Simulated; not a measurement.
# RaF2: the band gap under zero-point and thermal motion

Aim: by how much do lattice vibrations shift the gap of RaF2 at 0 K and on heating?

Method: DFT PBEsol, scalar-relativistic, plane waves, PAW.

The database entry behind the starting cell is an old determination (1936), so it need not match the best structure at ambient conditions.

## Step 1: The structure

The structure is cubic, space group Fm-3m (No. 225). Conventional cell: a = 6.368 Å, b = 6.368 Å, c = 6.368 Å, α = 90.00°, β = 90.00°, γ = 90.00°. Nearest to Ra lie 8 F at 2.76 Å. F has 4 Ra at 2.76 Å nearest. Farther neighbours and most contacts between anions are not listed.

## Step 2: The cell as tabulated

The cell keeps its given size, so that the results do not carry the functional's error in volume. Symmetry or small forces leave the ions in place.

Contents of input.yaml:

```yaml
crystal:
  lattice:
    - [0.0, 3.184, 3.184]
    - [3.184, 0.0, 3.184]
    - [3.184, 3.184, 0.0]
  atoms:
    - { symbol: Ra, position: [0.0, 0.0, 0.0] }
    - { symbol: F, position: [0.25, 0.25, 0.25] }
    - { symbol: F, position: [0.75, 0.75, 0.75] }
kpoints:
  mp_grid: { grid: [6, 6, 6] }
hamiltonian:
  xc: pbesol
scf:
  occupations: { method: gaussian, width: 0.02 }
output:
  forces: true
  stress: true
  eigenvalues: true
  populations: true
```

Command:

```bash
> dft run input.yaml --threads 16 --pin off --max-ram 61440MiB --backend cuda --events-out ev --progress --plain --runs-dir out
```

Numbers of over 12 decimals in the logs are rounded to 6 here.

Output:

```text
Engine: dft, aarch64-unknown-linux-gnu
Pseudopotentials: kind: paw
Pseudopotential: Ra, paw, valence charge 20, recommended cutoff 540 eV (normal), Ra.paw
Pseudopotential: F, paw, valence charge 7, recommended cutoff 420 eV (normal), F.paw
Functional definition: PBEsol
  exchange = pbesol_x
  correlation = pbesol_c
device memory: the entry about to start is reckoned to put 1.1 GiB on a device that reports 182.5 GiB free
GPU FFT provider: cuFFT
GPU libraries: cuBLAS 13.8.1, cuFFT 12.4.0, cuSOLVER 12.3.2
GPU matrix products: emulated (plane waves: as basis.precision tells), large ones in fixed point in workspaces of 1.00 GiB
Crystal: 3 atoms, lattice volume = 64.558 Å³
Basis set: ecut = 540 eV, 1837 PW (Γ), exchange–correlation on 80×80×80 points (8 copies of the dense FFT grid, shifted against one another)
Bands: 21, of which v1, the nominal top of the filled ones, is band 17 counted from 1 (16 counted from 0)
Symmetry: 48 space group operations
Space group: Fm-3m (ITA 225), of the structure as read, at distance tolerance 4.0e-5 Å
k-points: 16 of 216
Non-local potential: Ra, projectors of the file, l = 0: 3, l = 1: 3, l = 2: 3, l = 3: 3
Non-local potential: F, projectors of the file, l = 0: 2, l = 1: 2, l = 2: 1
PAW form: soft (Blöchl's): semilocal exchange-correlation on the pseudo side does not see the compensation charge
PAW frozen core: Ra, regenerated for the run's functional, and the local potential with it (the file was generated under x = pbe(κ = 0.804, μ = 0.219515), c = pbe(β = 0.066725))
PAW frozen core: F, regenerated for the run's functional, and the local potential with it (the file was generated under x = pbe(κ = 0.804, μ = 0.219515), c = pbe(β = 0.066725))
PAW one-centre angular grid: Ra, 590 points (default); XC on 64 Gauss nodes
PAW one-centre angular grid: F, 110 points (default); XC on 64 Gauss nodes
Initial density: superposition of atomic densities (chi_scale 0.1, normalization cell, long waves kept (reshape's long-wave potential 0.00 eV rms))
Initial wavefunctions: pseudopotential atomic-orbital guess
GPU buffer pool allocated for 64000 grid points (all kernels)
GPU transforms: local potential and band sums: pruned to the plane-wave sphere, on 36×40×40
Functional: x = pbesol(κ = 0.804, μ = 0.123457), c = pbesol(β = 0.046)
SCF iter   1: F=—  HF=-16800.466280 eV  |F-HF|=—  |Δ(HF+E_count)|=         —  Δρ=2.34e-1  dr2=3.31e1  ethr=3.10e-3  ⟨swp⟩=12.1  Hψ=2552  notcnv=0
preconditioner: auto → none  [insulator: Δε(μ)=2.296 eV  Ē_g=12.792 eV  σ=0.020 eV  W_gap=1.00  n_scr=14 (ndim 8)  ℏωp=21.7 eV  f_vac=0.027  D(μ)=0.00/eV (n_scr^D=0)  ε∞_Penn≈3.9]
SCF iter   2: F=—  HF=-16797.103361 eV  |F-HF|=—  |Δ(HF+E_count)|=    3.36e0  Δρ=1.97e-1  dr2=1.60e1  ethr=3.10e-3  ⟨swp⟩=5.7  Hψ=1107  notcnv=0
SCF iter   3: F=—  HF=-16792.114978 eV  |F-HF|=—  |Δ(HF+E_count)|=    4.99e0  Δρ=3.14e-2  dr2=5.74e-1  ethr=3.10e-3  ⟨swp⟩=4.8  Hψ=960  notcnv=0
SCF iter   4: F=—  HF=-16792.065583 eV  |F-HF|=—  |Δ(HF+E_count)|=   4.94e-2  Δρ=1.65e-2  dr2=1.23e-1  ethr=1.69e-3  ⟨swp⟩=2.6  Hψ=720  notcnv=0
SCF iter   5: F=—  HF=-16792.040213 eV  |F-HF|=—  |Δ(HF+E_count)|=   2.54e-2  Δρ=1.41e-3  dr2=1.21e-3  ethr=3.61e-4  ⟨swp⟩=3.1  Hψ=649  notcnv=0
SCF iter   6: F=—  HF=-16792.041374 eV  |F-HF|=—  |Δ(HF+E_count)|=   1.16e-3  Δρ=3.12e-4  dr2=4.56e-5  ethr=3.55e-6  ⟨swp⟩=3.4  Hψ=643  notcnv=0
SCF iter   7: F=—  HF=-16792.041593 eV  |F-HF|=—  |Δ(HF+E_count)|=   2.20e-4  Δρ=5.91e-5  dr2=2.52e-6  ethr=1.34e-7  ⟨swp⟩=2.0  Hψ=512  notcnv=0
SCF iter   8: F=—  HF=-16792.041594 eV  |F-HF|=—  |Δ(HF+E_count)|=   5.04e-7  Δρ=2.73e-5  dr2=4.98e-7  ethr=7.40e-9  ⟨swp⟩=2.2  Hψ=455  notcnv=0
SCF iter   9: F=-16792.041594 eV  HF=-16792.041594 eV  |F-HF|=6.62e-9  |Δ(HF+E_count)|=   8.75e-8  Δρ=3.33e-6  dr2=9.43e-9  ethr=2.94e-10  ⟨swp⟩=8.7  Hψ=1937  notcnv=0
SCF 1 converged in 9 iterations: F = -16792.041594 eV  dr2 = 9.43e-9
  greatest PAW one-centre occupation: 0.994 electrons in one spin orbital (limit 2), on the Ra atom at site 0 (counted from 0), in its partial waves of l = 2
SCF converged after 9 iterations
Free energy (F): -16792.041594 eV
Harris-Foulkes:  -16792.041594 eV  (|F-HF|=6.62e-9)
Internal energy: -16792.041594 eV  (E = F + TS)
E sigma→0 (E₀):  -16792.041594 eV
Fermi energy:    7.622462 eV
--- Per-component energies (eV) ---
  E_band       = -599.301472
  E_kinetic    = 738.707395
  E_local      = -4094.707071  (includes V_loc(G=0)·N_el)
  E_nonlocal   = 636.222204
  E_hartree    = 1537.418942
  E_xc         = -752.977140
  E_vxc        = -400.772422  (∫ρ·V_xc dr)
  E_paw        = -11647.007318  (= ΣΔE_a)
  E_vpaw       = -553.587766  (= ΣTr[D̂ρ^β])
  E_aug_tail   = 0.001364  (compensation charges beyond the density's cutoff)
  E_ewald      = -3210.003068
  E_core_change = 0.303100  (= ΣΔE_core)
  E_smearing   = -0.000000  (= −TS)
  E_closure    = 0.000000  (closes the sum)
  Σ components = -16792.041594   (vs F -16792.041594, Δ=0.00e0)
--- Forces (eV/Å), atoms counted from 1 ---
  atom   1  Ra    -0.00000000    -0.00000000     0.00000000
  atom   2  F     -0.00000000     0.00000000     0.00000000
  atom   3  F      0.00000000    -0.00000000    -0.00000000
  max |Σ_I F_I| component: 2.07e-24 eV/Å
--- Stress (GPa, compression-positive) ---
       -0.961546       0.000000      -0.000000
       -0.000000      -0.961546      -0.000000
        0.000000       0.000000      -0.961546
  P = ⅓ Tr σ = -0.9615 GPa (-9.615 kbar)
--- Band table (eV; the first three rows and the last of 16) ---
  k-point 0: bands = [... 13 lower, 3.1844, 4.4929, 4.4929, 4.4929, 10.6068, 14.3775, 14.3775, 16.4906]
  k-point 1: bands = [... 13 lower, 3.4772, 4.2961, 4.4854, 4.4854, 11.2816, 14.2843, 14.2843, 16.0759]
  k-point 2: bands = [... 13 lower, 3.9366, 4.1173, 4.5018, 4.5018, 12.5993, 14.1957, 14.1957, 14.9489]
  k-point 15: bands = [... 13 lower, 4.2837, 4.3144, 4.3769, 4.4454, 12.0357, 14.3666, 15.1077, 15.6390]
--- Löwdin populations: 3 sites ---
  site symbol       q [e]
     0     Ra     18.2139
     1      F      7.7825
     2      F      7.7825
  spilling = 0.006500 (of n_electrons = 34.000000)
```

Run time: 2.6 s. Hardware: 1 × NVIDIA GB200 with 16 threads of Arm Neoverse V2, shared host; peak memory 1.1 GiB.

The column dr2 measures how far the density is from self-consistency, as an energy; F and HF (Harris–Foulkes) agree once it is small.

This step gave:

```yaml
free_energy: -16792.0416 eV
pressure: -0.9615 GPa
energy_per_atom: -5597.3472 eV
volume_per_atom: 21.52 Å³/atom
vbm_k: 0.1667, 0.3333, -0.5
cbm_k: 0, 0, 0
gap_on_the_ground_state_mesh: 5.969 eV
direct_gap_on_the_ground_state_mesh: 6.114 eV
```

At this level the gap is 5.97 eV on the k-mesh of the self-consistent run, which can miss the band edges.

## Step 3: Curvature at the band edges

Central differences along 13 directions give the curvature at each extremum. Two step lengths are used, which the caption names.

input.yaml, the sections that differ from step 2:

```yaml
scf:
  occupations: { method: gaussian, width: 0.01 }
  n_extra_bands: 9
output:
  eigenvalues: true
  eigenstates:
    kpoints:
      - [0.0, 0.0, 0.0]
      - [0.0, 0.004053995, 0.004053995]
      - [0.004053995, 0.0, 0.004053995]
      - [0.004053995, 0.004053995, 0.0]
      - [0.002866607, 0.002866607, 0.005733214]
      - [-0.002866607, 0.002866607, 0.0]
      - [0.002866607, 0.005733214, 0.002866607]
      - [-0.002866607, 0.0, 0.002866607]
      [... 98 more points cut here ...]
checkpoint:
  read: start.run
  write: ck
  compress: false
  write_wavefunctions: false
  write_every: 100000
# crystal, kpoints, hamiltonian: as in step 2
```

Output:

```text
Warning: checkpoint.read: basis.xc_grid differs: saved 2, current 1 (points along each axis for each point of the dense box; where the key is left out runs that use forces, runs that use the stress, dielectric runs by a finite field, finite-displacement phonons, runs of phonons.displacement_patterns under a GGA or a meta-GGA, phonons by method: dfpt, dielectric runs by the response, runs on support functions, runs on [...]
[...]
GPU FFT provider: cuFFT
GPU libraries: cuBLAS 13.8.1, cuFFT 12.4.0, cuSOLVER 12.3.2
[...]
Crystal: 3 atoms, lattice volume = 64.558 Å³
Basis set: ecut = 540 eV, 1837 PW (Γ)
Bands: 26, of which v1, the nominal top of the filled ones, is band 17 counted from 1 (16 counted from 0)
Symmetry: 48 space group operations
[...]
k-points: 16 of 216
[...]
GPU buffer pool allocated for 64000 grid points (all kernels)
[...]
iter 1 solved again at ethr=7.17e-7 eV; its pass at ethr=3.10e-3 eV (dr2=2.44e-4 eV) is discarded
SCF iter   1: F=—  HF=-16792.041538 eV  |F-HF|=—  |Δ(HF+E_count)|=         —  Δρ=3.39e-6  dr2=8.59e-9  ethr=7.17e-7  ⟨swp⟩=3.8  Hψ=3709  notcnv=0
eigensolver tolerance schedule: the retry pair's looser diagonalisation over-reported the residual by 28391.36 of it (diagonalisation noise at an unbounded share of the residual, at the tolerance the schedule requests for it); recorded, not acted on — ethr = c·dr2/N_el stays at c = 1.0e-1
[...]
SCF iter   2: F=—  HF=-16792.041653 eV  |F-HF|=—  |Δ(HF+E_count)|=   1.15e-4  Δρ=2.87e-6  dr2=2.06e-9  ethr=2.53e-11  ⟨swp⟩=7.3  Hψ=2030  notcnv=0
SCF iter   3: F=-16792.041653 eV  HF=-16792.041653 eV  |F-HF|=1.82e-11  |Δ(HF+E_count)|=  4.04e-10  Δρ=7.45e-7  dr2=3.00e-10  ethr=6.06e-12  ⟨swp⟩=1.0  Hψ=1072  notcnv=0
SCF 1 converged in 3 iterations: F = -16792.041653 eV  dr2 = 3.00e-10
[...]
NSCF: frozen V_eff on 106 k-points, pencils in batches of 32, up to order 120
SCF converged after 3 iterations
Free energy (F): -16792.041653 eV
[...]
Internal energy: -16792.041653 eV  (E = F + TS)
E sigma→0 (E₀):  -16792.041653 eV
Fermi energy:    7.622456 eV
[...]
--- Band table (eV; the first three rows and the last of 16) ---
  k-point 0: bands = [... 13 lower, 3.1845, 4.4930, 4.4930, 4.4930, 10.6069, 14.3775, 14.3775, 16.4907, ... 5 higher]
  k-point 1: bands = [... 13 lower, 3.4773, 4.2962, 4.4855, 4.4855, 11.2816, 14.2844, 14.2844, 16.0760, ... 5 higher]
  k-point 2: bands = [... 13 lower, 3.9367, 4.1174, 4.5019, 4.5019, 12.5994, 14.1958, 14.1958, 14.9489, ... 5 higher]
  k-point 15: bands = [... 13 lower, 4.2838, 4.3145, 4.3770, 4.4455, 12.0357, 14.3666, 15.1077, 15.6390, ... 5 higher]
```

The job ended after 1.6 s (1 × NVIDIA GB200 with 16 threads; peak memory 1.1 GiB).

This step gave:

- free energy: -16792.0417 eV
- gap: 5.941 eV
- least direct gap at the extrema: 6.114 eV

Principal masses from central differences at 0.008 and 0.03 1/Å; none where several bands meet, where no mass tensor could be fitted or where the gap at the point is too small for a parabola. Band extrema:

| band | point | k1 | k2 | k3 | valleys in the zone | degeneracy | E - E_VBM (eV) | direct gap there (eV) | m1 (m_e) | m2 (m_e) | m3 (m_e) | DOS mass of one valley (m_e) | conductivity mass (m_e) | non-parabolicity (1/eV) |
| --- | --- | --- | --- | --- | --- | --- | --- | --- | --- | --- | --- | --- | --- | --- |
| conduction | (0,0,0) | 0 | 0 | 0 | 1 | 1 | 5.941 | 6.114 | 0.412 | 0.412 | 0.412 | 0.412 | 0.412 | - |
| valence | (0,0.24,-0.24) | 0 | 0.2441 | -0.2441 | 12 | 1 | 0 | 8.042 | 2.44 | 3.02 | 7.57 | 3.82 | 3.43 | - |

Cartesian directions of the cell. Directional masses, by row:

| band | point | branch from the edge | offset from the edge (eV) | m along 100 (m_e) | m along 010 (m_e) | m along 001 (m_e) | m along 110 (m_e) | m along 101 (m_e) | m along 011 (m_e) | m along 111 (m_e) |
| --- | --- | --- | --- | --- | --- | --- | --- | --- | --- | --- |
| conduction | (0,0,0) | 1 | 0 | 0.412 | 0.412 | 0.412 | 0.412 | 0.412 | 0.412 | 0.412 |
| valence | (0,0.24,-0.24) | 1 | 0 | 3.02 | 3.69 | 3.69 | 3.32 | 3.32 | 7.58 | 5.04 |

The refined gap is 5.941 eV, 28 meV under the value on the ground-state mesh, which misses an extremum. Spin–orbit coupling is left out, and with these heavy atoms it can move the edges and change the masses.

## Step 4: Linear response at Γ

Polar scattering is set by the two dielectric constants and the longitudinal optical modes, which linear response at the zone centre gives.

input.yaml, the sections that differ from step 3:

```yaml
scf:
  occupations: { method: fixed }
output:
  eigenvalues: true
phonons:
  method: dfpt
  dielectric: true
  rigid_motions: translations
# crystal, kpoints, hamiltonian: as in step 3
# checkpoint: removed
```

Output:

```text
[...]
GPU FFT provider: cuFFT
GPU libraries: cuBLAS 13.8.1, cuFFT 12.4.0, cuSOLVER 12.3.2
[...]
Crystal: 3 atoms, lattice volume = 64.558 Å³
Basis set: ecut = 540 eV, 1837 PW (Γ), exchange–correlation on 80×80×80 points (8 copies of the dense FFT grid, shifted against one another)
Bands: 21, of which v1, the nominal top of the filled ones, is band 17 counted from 1 (16 counted from 0)
Symmetry: 48 space group operations
k-points: 46 of 216 (irreducible under 4 space group operations, time reversal used)
[...]
GPU buffer pool allocated for 64000 grid points (all kernels)
[...]
SCF iter   1: F=—  HF=-16800.465819 eV  |F-HF|=—  |Δ(HF+E_count)|=         —  Δρ=2.34e-1  dr2=3.30e1  ethr=3.10e-3  ⟨swp⟩=6.2  Hψ=5689  notcnv=0  defer=64
[...]
SCF iter  11: F=-16792.041594 eV  HF=-16792.041594 eV  |F-HF|=7.28e-12  |Δ(HF+E_count)|=  1.82e-11  Δρ=2.33e-8  dr2=2.21e-13  ethr=1.00e-12  ⟨swp⟩=11.8  Hψ=7744  notcnv=0
SCF 1 converged in 11 iterations: F = -16792.041594 eV  dr2 = 2.21e-13
[...]
NSCF: frozen V_eff on 1 k-points
[...]
DFPT response loops at Γ: preconditioner auto → none (the input reference at scf.mixing.eps_inf says where Resta's filter doesn't serve); β = 0.50; Broyden in place of MSR1
SCF converged after 11 iterations
Free energy (F): -16792.041594 eV
[...]
Internal energy: -16792.041594 eV  (E = F + TS)
E sigma→0 (E₀):  -16792.041594 eV
Fermi energy:    4.637970 eV
[...]
--- Band table (eV; the first three rows and the last of 46) ---
  k-point 0: bands = [... 13 lower, 3.1845, 4.4930, 4.4930, 4.4930, 10.6069, 14.3775, 14.3775, 16.4907]
  k-point 1: bands = [... 13 lower, 3.4773, 4.2962, 4.4855, 4.4855, 11.2817, 14.2843, 14.2843, 16.0759]
  k-point 2: bands = [... 13 lower, 3.9367, 4.1174, 4.5019, 4.5019, 12.5994, 14.1957, 14.1957, 14.9490]
  k-point 45: bands = [... 13 lower, 4.0564, 4.3249, 4.4654, 4.5273, 12.3220, 14.4769, 14.7505, 15.0929]
--- Phonons (Γ-DFPT): 2 representative perturbations + reference, on 46 of 216 k-points (Σ response iterations 13) ---
  k mesh reduced under 4 symmetry operations, with k and −k counted as one. Each operation leaves every solved perturbation unchanged. A smaller set is not considered because the run solves the response to a homogeneous field
  ASR residual: 7.143e-5 → 0.000e0 eV/Å²; symmetrization residual: 1.391e-6 eV/Å²
  ASR residual per site (eV/Å²): 7.14e-5 1.47e-5 1.47e-5
  Γ frequencies (cm⁻¹): 0.00 0.00 0.00 158.72 158.72 158.72 221.27 221.27 221.27
  ε∞ (high-frequency dielectric tensor):
        2.426901    -0.000000    -0.000000
        0.000000     2.426901     0.000000
       -0.000000     0.000000     2.426901
  ε⁰ (static dielectric tensor: ions relaxed, cell fixed):
        8.910866    -0.000000    -0.000000
       -0.000000     8.910866    -0.000000
       -0.000000    -0.000000     8.910866
  ε⁰ − ε∞ (ionic part):
        6.483964    -0.000000    -0.000000
       -0.000000     6.483964    -0.000000
       -0.000000    -0.000000     6.483964
  softest optical mode at Γ: 158.72 cm⁻¹; the repairs (sum rule, projections) moved no ω² at Γ by more than (0.62 cm⁻¹)²
  Born effective charges Z* (e; rows j = field, columns β = displacement):
    site 0:
         2.64022   -0.00000    0.00000
         0.00000    2.64022    0.00000
         0.00000    0.00000    2.64022
    site 1:
        -1.32011    0.00000   -0.00000
        -0.00000   -1.32011   -0.00000
         0.00000    0.00000   -1.32011
    site 2:
        -1.32011   -0.00000    0.00000
        -0.00000   -1.32011   -0.00000
         0.00000    0.00000   -1.32011
  Z* charge neutrality: 6.950e-5 e pre-enforcement
  k-mesh period / interband length: 27.0 Å / 1.05 Å = 25.67 at k = (0.0000, 0.0000, 0.0000), direct gap 6.114 eV — 14 or more, which is no proof of convergence
  optical modes at Γ without the LO–TO term, one row a degenerate level:
      ω (cm⁻¹)  modes    IR ((D/Å)²/amu)
        158.72      3            14.8320
        221.27      3             0.0000
  optical modes at Γ + LO–TO along q̂ = [1.0000, 0.0000, 0.0000]:
      ω (cm⁻¹)  modes    IR ((D/Å)²/amu)
        158.72      2             9.8880
        221.27      3             0.0000
        304.13      1             4.9440
  optical modes at Γ + LO–TO along q̂ = [0.0000, 1.0000, 0.0000]:
      ω (cm⁻¹)  modes    IR ((D/Å)²/amu)
        158.72      2             9.8880
        221.27      3             0.0000
        304.13      1             4.9440
  optical modes at Γ + LO–TO along q̂ = [0.0000, 0.0000, 1.0000]:
      ω (cm⁻¹)  modes    IR ((D/Å)²/amu)
        158.72      2             9.8880
        221.27      3             0.0000
        304.13      1             4.9440
```

Wall time 4 s (1 × NVIDIA GB200 with 16 threads); peak memory 1.8 GiB; 16 s of CPU time.

Numbers from this step:

```yaml
free_energy: -16792.0416 eV
vbm_k: 0.1667, 0.3333, -0.1667
point_group: m-3m
```

ε∞:

```
2.43 0.00 0.00
0.00 2.43 0.00
0.00 0.00 2.43
```

ε₀ (ions relaxed, fixed cell):

```
8.91 0.00 0.00
0.00 8.91 0.00
0.00 0.00 8.91
```

Born charge (rows field, columns displacement) (e), principal values of the symmetric part by kind of site:

| atom | atoms with these values | low | middle | high | mean |
| --- | --- | --- | --- | --- | --- |
| Ra1 | 1 | 2.64 | 2.64 | 2.64 | 2.64 |
| F2 | 2 | -1.32 | -1.32 | -1.32 | -1.32 |

In full for F2:

```
-1.32  0.00  0.00
 0.00 -1.32  0.00
 0.00  0.00 -1.32
```

Transverse modes. Lines of the infrared spectrum (strongest = 100):

| position (cm⁻¹) | label | IR intensity ((D/A)^2/amu), degenerate modes summed, relative |
| --- | --- | --- |
| 159 | T1u | 100 |
| 221 | T2g | 0.0 |

No LO-TO term; unit eigenvectors of the mass-weighted matrix. The modes at Γ (shares of kinetic energy by element, %):

| mode | frequency (cm⁻¹) | symmetry | Ra % | F % |
| --- | --- | --- | --- | --- |
| 1 | 0.0 | T1u | 86 | 14 |
| 2 | 0.0 | T1u | 86 | 14 |
| 3 | 0.0 | T1u | 86 | 14 |
| 4 | 158.7 | T1u | 14 | 86 |
| 5 | 158.7 | T1u | 14 | 86 |
| 6 | 158.7 | T1u | 14 | 86 |
| 7 | 221.3 | T2g | 0 | 100 |
| 8 | 221.3 | T2g | 0 | 100 |
| 9 | 221.3 | T2g | 0 | 100 |

Displacements in mode 4 (158.7 cm⁻¹), the largest set to 1:
```
Ra1  0.00  0.03 -0.17
F2   0.00 -0.15  1.00
F3   0.00 -0.15  1.00
```

Displacements in mode 8 (221.3 cm⁻¹), the largest set to 1:
```
Ra1  0.00  0.00  0.00
F2   0.00  0.66 -1.00
F3   0.00 -0.66  1.00
```

The ions raise the dielectric constant from 2.43 to 8.91, as means over the axes. At Γ itself the modes leave out the LO-TO term; with it the longitudinal polar modes lie above their transverse partners.

[end of part 1 of 4]

[Launcher and loader lines and one remark on files are left out of these logs.]

[Logs are printed without paths, hosts, clocks, repeated set-up lines and the standing remarks that a program may print on its own settings, such as how far it seeks lower states.]

[Hosts, paths, dates, database ids (printed as entryN), source tags and the programs' standing remarks are cut or masked in the printed files.]
